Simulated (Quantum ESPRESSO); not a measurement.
# GaN: the gap against the share of exact exchange

Aim: the gap of GaN for a series of mixing parameters, and the slope.

Method: DFT PBE, scalar-relativistic, plane waves, PseudoDojo norm-conserving pseudopotentials, table sr-pbe-0.4.1-standard, in the first sound run; inputs show where later runs differ, in Quantum ESPRESSO 7.5.

## (1) Starting point

Symmetry: F-43m, No. 216, cubic system. Conventional cell: a = 4.507 Å, b = 4.507 Å, c = 4.507 Å, α = 90.00°, β = 90.00°, γ = 90.00°. Nearest to Ga lie 4 N at 1.95 Å. Nearest to N lie 4 Ga at 1.95 Å. Farther neighbours and most contacts between anions are not listed.

## (2) Ground state

The semilocal ground state, on a finer mesh, as the point of departure.

The input, scf.in:

```
&CONTROL
  calculation = 'scf'
  prefix      = 'x'
  outdir      = './tmp'
  pseudo_dir  = './pseudo'
  tprnfor     = .true.
  tstress     = .true.
/
&SYSTEM
  ibrav       = 0
  nat         = 2
  ntyp        = 2
  ecutwfc     = 84.0
  occupations = 'fixed'
  nbnd        = 11
/
&ELECTRONS
  conv_thr         = 1.0d-12
  mixing_beta      = 0.7
  electron_maxstep = 100
/
ATOMIC_SPECIES
 Ga     69.7230  Ga.upf
 N      14.0070  N.upf
CELL_PARAMETERS angstrom
     0.000000000    2.253501000    2.253501000
     2.253501000    0.000000000    2.253501000
     2.253501000    2.253501000    0.000000000
ATOMIC_POSITIONS crystal
 Ga     0.000000000   0.000000000   0.000000000
 N      0.250000000   0.250000000   0.250000000
K_POINTS automatic
 10 10 10 0 0 0
```

Command:

```bash
$ OMP_NUM_THREADS=1 mpirun -n 8 pw.x -nk 8 -in scf.in > scf.out
```

The log of the run:

```text
Program PWSCF v.7.5

     This program is part of the open-source Quantum ESPRESSO suite
     for quantum simulation of materials; please cite
         "P. Giannozzi et al., J. Phys.:Condens. Matter 21 395502 (2009);
         "P. Giannozzi et al., J. Phys.:Condens. Matter 29 465901 (2017);
         "P. Giannozzi et al., J. Chem. Phys. 152 154105 (2020);
     in publications or presentations arising from this work. More details at

     Message from routine setup:
     using ibrav=0 with symmetry is DISCOURAGED, use correct ibrav instead

     G-vector sticks info
     --------------------
     sticks:   dense  smooth     PW     G-vecs:    dense   smooth      PW
     Sum         847     847    253                16145    16145    2733

     Using Slab Decomposition

     bravais-lattice index     =            0
     lattice parameter (alat)  =       6.0224  a.u.
     unit-cell volume          =     154.4542 (a.u.)^3
     number of atoms/cell      =            2
     number of atomic types    =            2
     number of electrons       =        18.00
     number of Kohn-Sham states=           11
     kinetic-energy cutoff     =      84.0000  Ry
     charge density cutoff     =     336.0000  Ry
     scf convergence threshold =      1.0E-12
     mixing beta               =       0.7000
     number of iterations used =            8  plain     mixing
     Exchange-correlation= PBE
                           (   1   4   3   4   0   0   0)

     celldm(1)=   6.022428  celldm(2)=   0.000000  celldm(3)=   0.000000
     celldm(4)=   0.000000  celldm(5)=   0.000000  celldm(6)=   0.000000

     crystal axes: (cart. coord. in units of alat)
               a(1) = (   0.000000   0.707107   0.707107 )
               a(2) = (   0.707107   0.000000   0.707107 )
               a(3) = (   0.707107   0.707107   0.000000 )

     reciprocal axes: (cart. coord. in units 2 pi/alat)
               b(1) = ( -0.707107  0.707107  0.707107 )
               b(2) = (  0.707107 -0.707107  0.707107 )
               b(3) = (  0.707107  0.707107 -0.707107 )

     PseudoPot. # 1 for Ga read from file:
     ./pseudo/Ga.upf
     Pseudo is Norm-conserving + core correction, Zval = 13.0
     Using radial grid of 1902 points,  6 beta functions with:
                l(1) =   0
                l(2) =   0
                l(3) =   1
                l(4) =   1
                l(5) =   2
                l(6) =   2

     PseudoPot. # 2 for N  read from file:
     ./pseudo/N.upf
     Pseudo is Norm-conserving + core correction, Zval =  5.0
     Using radial grid of 1058 points,  4 beta functions with:
                l(1) =   0
                l(2) =   0
                l(3) =   1
                l(4) =   1

     atomic species   valence    mass     pseudopotential
     Ga               13.00    69.72300     Ga( 1.00)
     N                 5.00    14.00700     N ( 1.00)

     24 Sym. Ops. (no inversion) found

   Cartesian axes

     site n.     atom                  positions (alat units)
         1        Ga     tau(   1) = (   0.0000000   0.0000000   0.0000000  )
         2        N      tau(   2) = (   0.3535534   0.3535534   0.3535534  )

     number of k points=    47
                       cart. coord. in units 2pi/alat
        k(    1) = (   0.0000000   0.0000000   0.0000000), wk =   0.0020000
        k(    2) = (   0.0707107   0.0707107  -0.0707107), wk =   0.0160000
        k(    3) = (   0.1414214   0.1414214  -0.1414214), wk =   0.0160000
        k(    4) = (   0.2121320   0.2121320  -0.2121320), wk =   0.0160000
        k(    5) = (   0.2828427   0.2828427  -0.2828427), wk =   0.0160000
        k(    6) = (  -0.3535534  -0.3535534   0.3535534), wk =   0.0080000
        k(    7) = (   0.1414214  -0.0000000   0.0000000), wk =   0.0120000
        k(    8) = (   0.2121320   0.0707107  -0.0707107), wk =   0.0480000
        k(    9) = (   0.2828427   0.1414214  -0.1414214), wk =   0.0480000
        k(   10) = (   0.3535534   0.2121320  -0.2121320), wk =   0.0480000
        k(   11) = (  -0.2828427  -0.4242641   0.4242641), wk =   0.0480000
        k(   12) = (  -0.2121320  -0.3535534   0.3535534), wk =   0.0480000
        k(   13) = (  -0.1414214  -0.2828427   0.2828427), wk =   0.0480000
        k(   14) = (  -0.0707107  -0.2121320   0.2121320), wk =   0.0480000
        k(   15) = (   0.0000000  -0.1414214   0.1414214), wk =   0.0240000
        k(   16) = (   0.2828427  -0.0000000   0.0000000), wk =   0.0120000
[...]
k(   40) = (   0.0000000  -0.2828427   0.4242641), wk =   0.0480000
        k(   41) = (  -0.1414214  -0.5656854   0.7071068), wk =   0.0480000
        k(   42) = (  -0.0707107  -0.4949747   0.6363961), wk =   0.0960000
        k(   43) = (   0.0000000  -0.4242641   0.5656854), wk =   0.0480000
        k(   44) = (  -0.7071068   0.1414214   0.0000000), wk =   0.0240000
        k(   45) = (  -0.1414214  -0.4242641   0.7071068), wk =   0.0480000
        k(   46) = (  -0.0707107  -0.3535534   0.6363961), wk =   0.0480000
        k(   47) = (  -0.7071068   0.2828427   0.0000000), wk =   0.0240000

     Dense  grid:    16145 G-vectors     FFT dimensions: (  36,  36,  36)

     Initial potential from superposition of free atoms

     starting charge      17.9973, renormalised to      18.0000
     Starting wfcs are   13 randomized atomic wfcs

     per-process dynamical memory:    15.8 Mb

     Self-consistent Calculation

     iteration #  1     ecut=    84.00 Ry     beta= 0.70
     Davidson diagonalization with overlap
     ethr =  1.00E-02,  avg # of iterations =  3.0

     total energy              =    -173.51691590 Ry
     estimated scf accuracy    <       0.52450209 Ry

     iteration #  2     ecut=    84.00 Ry     beta= 0.70
     Davidson diagonalization with overlap
     ethr =  2.91E-03,  avg # of iterations =  2.5

     total energy              =    -173.67509740 Ry
     estimated scf accuracy    <       0.49015264 Ry

     iteration #  3     ecut=    84.00 Ry     beta= 0.70
     Davidson diagonalization with overlap
     ethr =  2.72E-03,  avg # of iterations =  2.0

     negative rho (up, down):  7.422E-07 0.000E+00

     total energy              =    -173.75687881 Ry
     estimated scf accuracy    <       0.00392401 Ry

     iteration #  4     ecut=    84.00 Ry     beta= 0.70
     Davidson diagonalization with overlap
     ethr =  2.18E-05,  avg # of iterations =  5.2

     total energy              =    -173.75932830 Ry
     estimated scf accuracy    <       0.00723930 Ry

     iteration #  5     ecut=    84.00 Ry     beta= 0.70
     Davidson diagonalization with overlap
     ethr =  2.18E-05,  avg # of iterations =  2.0

[...]
iteration # 12     ecut=    84.00 Ry     beta= 0.70
     Davidson diagonalization with overlap
     ethr =  1.16E-12,  avg # of iterations =  2.0

     total energy              =    -173.75981753 Ry
     estimated scf accuracy    <          1.1E-10 Ry

     iteration # 13     ecut=    84.00 Ry     beta= 0.70
     Davidson diagonalization with overlap
     ethr =  5.88E-13,  avg # of iterations =  2.0

     total energy              =    -173.75981753 Ry
     estimated scf accuracy    <          2.4E-11 Ry

     iteration # 14     ecut=    84.00 Ry     beta= 0.70
     Davidson diagonalization with overlap
     ethr =  1.32E-13,  avg # of iterations =  2.0

     End of self-consistent calculation

          k = 0.0000 0.0000 0.0000 (  1989 PWs)   bands (ev):

    -5.3157  -2.9755  -2.9755  -2.9755  -2.6690  -2.6690  10.5899  10.5899
    10.5899  12.3486  20.9456

          k = 0.0707 0.0707-0.0707 (  2004 PWs)   bands (ev):

    -5.2081  -2.9622  -2.9622  -2.9342  -2.6702  -2.6702   9.4978  10.4839
    10.4839  13.1997  20.4431

          k = 0.1414 0.1414-0.1414 (  2012 PWs)   bands (ev):

    -4.9406  -2.9315  -2.9315  -2.7620  -2.6688  -2.6688   7.6905  10.2231
    10.2231  14.2790  19.6555

          k = 0.2121 0.2121-0.2121 (  2012 PWs)   bands (ev):

    -4.6661  -2.9045  -2.9045  -2.6550  -2.6550  -2.3477   5.8226   9.9282
     9.9282  14.9629  19.2756

          k = 0.2828 0.2828-0.2828 (  2012 PWs)   bands (ev):

    -4.5096  -2.8933  -2.8933  -2.6325  -2.6325  -1.7250   4.2536   9.7074
     9.7074  15.2180  19.2767

          k =-0.3536-0.3536 0.3536 (  2006 PWs)   bands (ev):

    -4.4658  -2.8914  -2.8914  -2.6213  -2.6213  -1.3628   3.5703   9.6267
     9.6267  15.2634  19.3254

          k = 0.1414-0.0000 0.0000 (  2017 PWs)   bands (ev):

    -5.1727  -2.9502  -2.9502  -2.9363  -2.6787  -2.6619   9.5025  10.2757
    10.2757  13.4689  20.1067

          k = 0.2121 0.0707-0.0707 (  2001 PWs)   bands (ev):

    -4.9601  -2.9299  -2.9182  -2.8210  -2.6733  -2.6547   8.1767   9.9420
    10.0549  14.3887  19.4205

          k = 0.2828 0.1414-0.1414 (  2001 PWs)   bands (ev):

    -4.6936  -2.9057  -2.8871  -2.7117  -2.6419  -2.4338   6.4425   9.6263
     9.7248  15.2137  19.0266

          k = 0.3536 0.2121-0.2121 (  1997 PWs)   bands (ev):

    -4.5133  -2.8925  -2.8723  -2.6785  -2.6250  -1.8528   4.8069   9.3489
     9.4387  15.6697  18.8499

          k =-0.2828-0.4243 0.4243 (  2006 PWs)   bands (ev):

    -4.4448  -2.8895  -2.8705  -2.6481  -2.6205  -1.3340   3.7904   9.0598
     9.4327  15.8372  18.7318

          k =-0.2121-0.3536 0.3536 (  2006 PWs)   bands (ev):

    -4.4581  -2.8885  -2.8740  -2.6387  -2.6378  -1.4579   4.0187   8.9441
     9.6058  15.8478  18.7930

          k =-0.1414-0.2828 0.2828 (  2004 PWs)   bands (ev):

    -4.5618  -2.8913  -2.8858  -2.6679  -2.6517  -2.0581   5.3137   9.0464
     9.9053  15.6322  19.0263

          k =-0.0707-0.2121 0.2121 (  2003 PWs)   bands (ev):

    -4.7812  -2.9134  -2.9072  -2.6913  -2.6838  -2.5520   7.0016   9.3771
    10.2340  15.0016  19.3643

          k = 0.0000-0.1414 0.1414 (  2015 PWs)   bands (ev):

    -5.0473  -2.9464  -2.9358  -2.8557  -2.6805  -2.6582   8.5573   9.9280
    10.4643  14.0180  19.9025

          k = 0.2828-0.0000 0.0000 (  2001 PWs)   bands (ev):

    -4.8264  -2.8811  -2.8811  -2.8217  -2.6432  -2.6308   7.9421   9.5292
     9.5292  14.8635  18.6031

          k = 0.3536 0.0707-0.0707 (  2011 PWs)   bands (ev):

[...]
k = 0.4243 0.1414-0.1414 (  2009 PWs)   bands (ev):

[...]
k =-0.2121-0.4950 0.4950 (  2008 PWs)   bands (ev):

[...]
k =-0.1414-0.4243 0.4243 (  1993 PWs)   bands (ev):

[...]
k =-0.0707-0.3536 0.3536 (  2004 PWs)   bands (ev):

[...]
k = 0.0000-0.2828 0.2828 (  2013 PWs)   bands (ev):

[...]
k = 0.4243 0.0000-0.0000 (  2008 PWs)   bands (ev):

[...]
k = 0.4950 0.0707-0.0707 (  2013 PWs)   bands (ev):

[...]
k =-0.1414-0.5657 0.5657 (  2018 PWs)   bands (ev):

[...]
k =-0.0707-0.4950 0.4950 (  2015 PWs)   bands (ev):

[...]
k =-0.0000-0.4243 0.4243 (  2011 PWs)   bands (ev):

[...]
k = 0.5657-0.0000 0.0000 (  2020 PWs)   bands (ev):

[...]
k =-0.0707-0.6364 0.6364 (  2018 PWs)   bands (ev):

[...]
k = 0.0000-0.5657 0.5657 (  2018 PWs)   bands (ev):

[...]
k =-0.7071 0.0000 0.0000 (  2044 PWs)   bands (ev):

[...]
k = 0.2828 0.1414 0.0000 (  2001 PWs)   bands (ev):

[...]
k = 0.3536 0.2121-0.0707 (  2005 PWs)   bands (ev):

[...]
k =-0.2828-0.4243 0.5657 (  2011 PWs)   bands (ev):

[...]
k =-0.2121-0.3536 0.4950 (  2010 PWs)   bands (ev):

[...]
k = 0.4243 0.1414-0.0000 (  2010 PWs)   bands (ev):

[...]
k =-0.2121-0.4950 0.6364 (  2013 PWs)   bands (ev):

[...]
k =-0.1414-0.4243 0.5657 (  2005 PWs)   bands (ev):

[...]
k =-0.0707-0.3536 0.4950 (  2002 PWs)   bands (ev):

[...]
k = 0.0000-0.2828 0.4243 (  2009 PWs)   bands (ev):

    -4.4260  -2.8677  -2.8252  -2.7109  -2.6484  -1.5675   5.2965   7.3852
     9.2129  17.0439  18.1011

          k =-0.1414-0.5657 0.7071 (  2016 PWs)   bands (ev):

    -4.3459  -2.8602  -2.7586  -2.7051  -2.6096  -1.2233   5.0392   7.6921
     7.9988  15.1243  17.8991

          k =-0.0707-0.4950 0.6364 (  2011 PWs)   bands (ev):

    -4.3200  -2.8566  -2.7670  -2.6894  -2.6238  -0.8266   4.7694   6.8704
     7.9083  15.7127  18.3875

          k = 0.0000-0.4243 0.5657 (  2007 PWs)   bands (ev):

    -4.3245  -2.8582  -2.7737  -2.6893  -2.6476  -0.7628   4.8009   6.3448
     8.2349  16.4708  18.5624

          k =-0.7071 0.1414 0.0000 (  2014 PWs)   bands (ev):

    -4.3114  -2.8768  -2.7255  -2.6767  -2.6080  -0.8211   4.5993   7.5405
     7.5694  14.7983  17.8317

          k =-0.1414-0.4243 0.7071 (  1994 PWs)   bands (ev):

    -4.3362  -2.8417  -2.8071  -2.6869  -2.6409  -0.9421   4.8990   6.8779
     7.9856  16.7246  18.5262

          k =-0.0707-0.3536 0.6364 (  2002 PWs)   bands (ev):

    -4.3196  -2.8454  -2.7977  -2.6713  -2.6524  -0.7288   4.8124   6.6301
     7.6883  16.9313  18.6649

          k =-0.7071 0.2828 0.0000 (  2002 PWs)   bands (ev):

    -4.3091  -2.8412  -2.7944  -2.6678  -2.6411  -0.6662   4.8555   7.0092
     7.0450  16.4390  18.8037

     highest occupied, lowest unoccupied level (ev):    10.5899   12.3486

!    total energy              =    -173.75981753 Ry
     estimated scf accuracy    <          1.9E-13 Ry

     The total energy is the sum of the following terms:
     one-electron contribution =     -52.62460422 Ry
     hartree contribution      =      43.67400079 Ry
     xc contribution           =     -48.13491731 Ry
     ewald contribution        =    -116.67429679 Ry

     convergence has been achieved in  14 iterations

     Forces acting on atoms (cartesian axes, Ry/au):

     atom    1 type  1   force =     0.00000000    0.00000000    0.00000000
     atom    2 type  2   force =     0.00000000    0.00000000    0.00000000

     Total force =     0.000000     Total SCF correction =     0.000000

     Computing stress (Cartesian axis) and pressure

          total   stress  (Ry/bohr**3)                   (kbar)     P=       51.87
   0.00035264  -0.00000000  -0.00000000           51.87       -0.00       -0.00
  -0.00000000   0.00035264  -0.00000000           -0.00       51.87       -0.00
  -0.00000000  -0.00000000   0.00035264           -0.00       -0.00       51.87

     Writing all to output data dir ./tmp/x.save/ :
     XML data file, charge density, pseudopotentials, collected wavefunctions

   JOB DONE.
```

Run time: 4 s. Hardware: 8 MPI ranks of Arm Neoverse V2, shared host; peak memory 0.08 GiB.

Numbers from this step:

```yaml
free_energy: -2364.1228 eV
energy_per_atom: -1182.0614 eV
volume_per_atom: 11.44 Å³
pressure: 5.187 GPa
gap_on_the_ground_state_mesh: 1.759 eV
```

At this level the gap is 1.76 eV on the k-mesh of the self-consistent run, which can miss the band edges.

(Part 1 of 3 ends here.)

[Launcher and loader lines and one remark on files are left out of these logs.]

[Logs are printed without paths, hosts, clocks, repeated set-up lines and the standing remarks that a program may print on its own settings, such as how far it seeks lower states.]

[Hosts, paths, dates, database ids (printed as entryN), source tags and the programs' standing remarks are cut or masked in the printed files.]
